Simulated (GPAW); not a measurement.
# Fe: what the settings do to the optical spectrum, part 2 of 2

Aim: to see which settings the spectrum of Fe depends on, and what each costs. The cell comes from an older database entry, whose edges can differ from later determinations, mostly by under a per cent.

GPAW 26.7.0; DFT, PBE, plane-wave PAW (GPAW data sets), scalar-relativistic, RPA, optical limit.

So far. Step 6 (Fewer bands): The most distinct maxima of the Im ε (base run) lie at 2.74 and 6.39 eV, the highest at 2.74 eV.  Step 7 (Local-field cutoff, 100 eV): The conductivity's main peak above 1 eV stays at 2.84 eV, at about the same cost with the bands' step included (this step alone took 17 s, against 18 s).

The database entry behind the starting cell differs from later determinations by our own check (an axis about 0.7 % long against later determinations), so it need not match the best structure at ambient conditions.

## Step 8: Coarser mesh, 16×16×16

A change of the response mesh tests the sum over the zone.

This step: DFT, PBE, plane-wave PAW (GPAW data sets), scalar-relativistic, bands at fixed density (GPAW 26.7.0).

nscf.py reads:

```python
from ase.dft.bandgap import bandgap
from gpaw import GPAW, FermiDirac

calc = GPAW('gs.gpw').fixed_density(kpts={'size': (16, 16, 16), 'gamma': True}, nbands=20, convergence={'bands': 14},
                                    occupations=FermiDirac(0.05), txt='nscf.txt')
print('gap (eV)', bandgap(calc, output=None)[0])
print('direct gap (eV)', bandgap(calc, direct=True, output=None)[0])
print('top band over the Fermi level (eV)', min(calc.get_eigenvalues(kpt=k)[13] for k in range(len(calc.get_ibz_k_points()))) - calc.get_fermi_level())
calc.write('full.gpw', mode='all')
```

On the command line:

```sh
$ OMP_NUM_THREADS=1 python nscf.py
```

Numbers of over 12 decimals in the logs are rounded to 6 here.

The log of the run:

```text
Diagonalizing LCAO Hamiltonian
Converting LCAO to pw mode
convergence criteria:
- Maximum integral of absolute [eigenst]ate change: 4e-08 eV^2 / valence electron
maximum number of iterations: 150

SCF iterations
|iter     |      energy | eigst |  dens |  magmom |
|iter:   1||             | +2.66 |       |  +2.2596|
|iter:   2||             | +1.98 |       |  +2.2596|
|iter:   3||             | -0.17 |       |  +2.2596|
[...]
|iter:   8||             | -6.80 |       |  +2.2596|
|iter:   9||             | -7.32 |       |  +2.2596|
|iter:  10||             | -7.75c|       |  +2.2596|
SCF steps: 10
  __  _  _
 | _ |_)|_||  |
 |__||  | ||/\| - 26.7.0

Versions:
  Python: 3.12.14
  ASE:    3.29.0
  Numpy:  2.5.5
  Scipy:  1.18.1
  Libxc:  7.0.0

Input parameters:
  mode=PW(ecut=500.0),
  convergence={'bands': 14},
  gpts=array([14, 14, 14]),
  kpts=MonkhorstPack(size=(16, 16, 16), gamma=True),
  maxiter=150,
  nbands=20,
  occupations=Occupations(name='fermi-dirac', width=0.05, fixmagmom=False),
  parallel={},
  xc=XC(name='PBE')

--- standard output ---
gap (eV) 0.0
direct gap (eV) 0.0
top band over the Fermi level (eV) 25.970639
```

The job ended after 28 s (1 thread of Arm Neoverse V2, shared host; peak memory 0.17 GiB).

## Step 9: Dielectric function on the coarser mesh, 16×16×16

This step: DFT, PBE, plane-wave PAW (GPAW data sets), scalar-relativistic, RPA, optical limit (GPAW 26.7.0).

df.py reads:

```python
from gpaw.response.df import DielectricFunction

df = DielectricFunction('full.gpw', frequencies={'type': 'nonlinear', 'domega0': 0.03, 'omega2': 8},
                        ecut=50,
                        eta=0.15,
                        nbands=14,
                        rate=0.1,
                        txt='df.txt')
for direction in ['x']:
    df.get_dielectric_function(xc='RPA', direction=direction, filename=f'df_{direction}.csv')
```

On the command line:

```sh
$ OMP_NUM_THREADS=1 python df.py
```

The log of the run:

```text
Using integrator: PointIntegrator
NonLinearFrequencyDescriptor(from 0.000 to 46.201 eV, 455 points)
Nonperiodic BCs:  [False False False]
Using integrator: PointIntegrator
NonLinearFrequencyDescriptor(from 0.000 to 46.201 eV, 455 points)
Nonperiodic BCs:  [False False False]
Using integrator: PointIntegrator

Calculating chi0 body with:
    Ground state adapter containing:
    Number of spins: 2
    Number of kpoints: 4096
    Number of irreducible kpoints: 145
    Number of completely occupied states: 1
    Number of partially occupied states: 6

[...]
Integral kind: spectral function wings

Calculating drude chi0 with:
    Number of frequency points:455
    Plasma frequency decay rate: 0.1 eV

    Ground state adapter containing:
    Number of spins: 2
    Number of kpoints: 4096
    Number of irreducible kpoints: 145
    Number of completely occupied states: 1
    Number of partially occupied states: 6

Symmetries of q_c:
    Direct symmetries (Uq -> q): 48
    Indirect symmetries (TUq -> q): 0
In total 48 allowed symmetries.

145 groups of equivalent kpoints. 96.4599609375% reduction.

Integral kind: intraband
Plasma frequency:
[[5.94+0.j 0.  +0.j 0.  +0.j]
 [0.  +0.j 5.94+0.j 0.  +0.j]
 [0.  +0.j 0.  +0.j 5.94+0.j]]
```

The job ended after 7.2 s (1 thread; peak memory 0.19 GiB).

The sum runs over mesh points 0.19 Å⁻¹ apart with no interpolation, so peaks are partly noise of the mesh, and the Drude plasma energy, a sum over the Fermi surface, isn't converged.

The Im ε has structure finer than the step of the table below, so its rows give means over 0.5 eV, whole bins alone (the curve runs from 0.305 to 15.0 eV). Peaks (eV: height): dielectric function on the coarser mesh, 16×16×16 2.70: 20.4.

The runs together. Table of Im ε by photon energy; means over each step:

```
photon energy (eV)  base run  dielectric function on the coarser mesh, 16×16×16
               1.0      32.3                                               31.4
               1.5      21.1                                               21.4
               2.0      18.4                                               17.7
               2.5      18.7                                               19.0
               3.0      17.3                                               17.0
               3.5      11.9                                               11.9
               4.0      6.41                                               6.59
               4.5      5.04                                               5.09
               5.0      4.58                                               4.54
               5.5      3.70                                               3.69
               6.0      3.75                                               3.90
               6.5      4.82                                               4.60
               7.0      3.15                                               3.27
               7.5      2.20                                               2.27
               8.0      1.84                                               1.80
               8.5      2.03                                               1.88
               9.0      2.43                                               2.52
               9.5      2.61                                               2.65
              10.0      2.50                                               2.51
              10.5      2.15                                               2.15
              11.0      1.95                                               1.96
              11.5      1.99                                               1.88
              12.0      1.89                                               2.00
              12.5      1.74                                               1.73
              13.0      1.61                                               1.58
              13.5      1.41                                               1.37
              14.0      1.29                                               1.29
              14.5      1.19                                               1.26
```

## Step 10: What came out

```
main peak of the optical conductivity above 1 eV, first axis : 2.84 eV
```

What this shows: The conductivity's main peak above 1 eV changes by under 1 % in “carrier damping, 0.4 eV”, “fewer bands” and “local-field cutoff, 100 eV”. The carriers' damping of 0.1 eV is typed, not computed; it shapes the response at the lowest energies. The magnetic state comes from one start and need not be the lowest. The sum runs over mesh points, so small or evenly spaced maxima can still be ripples of the mesh. In this version of GPAW the matrix elements of the optical limit are incomplete, which can lower ε − 1 by up to a tenth where first-row anions or d states rule, and shift it by more in d metals. GPAW's carrier term has the form −ωp²/(ω + i·rate)², which damps like twice the rate and fails at low energy, so the curves leave the lowest energies out.

[Machine, clock and banner lines and Python warnings are left out of the logs.]

[Logs are printed without paths, hosts, clocks, repeated set-up lines and the standing remarks that a program may print on its own settings, such as how far it seeks lower states.]

[Hosts, paths, dates, database ids (printed as entryN), source tags and the programs' standing remarks are cut or masked in the printed files.]
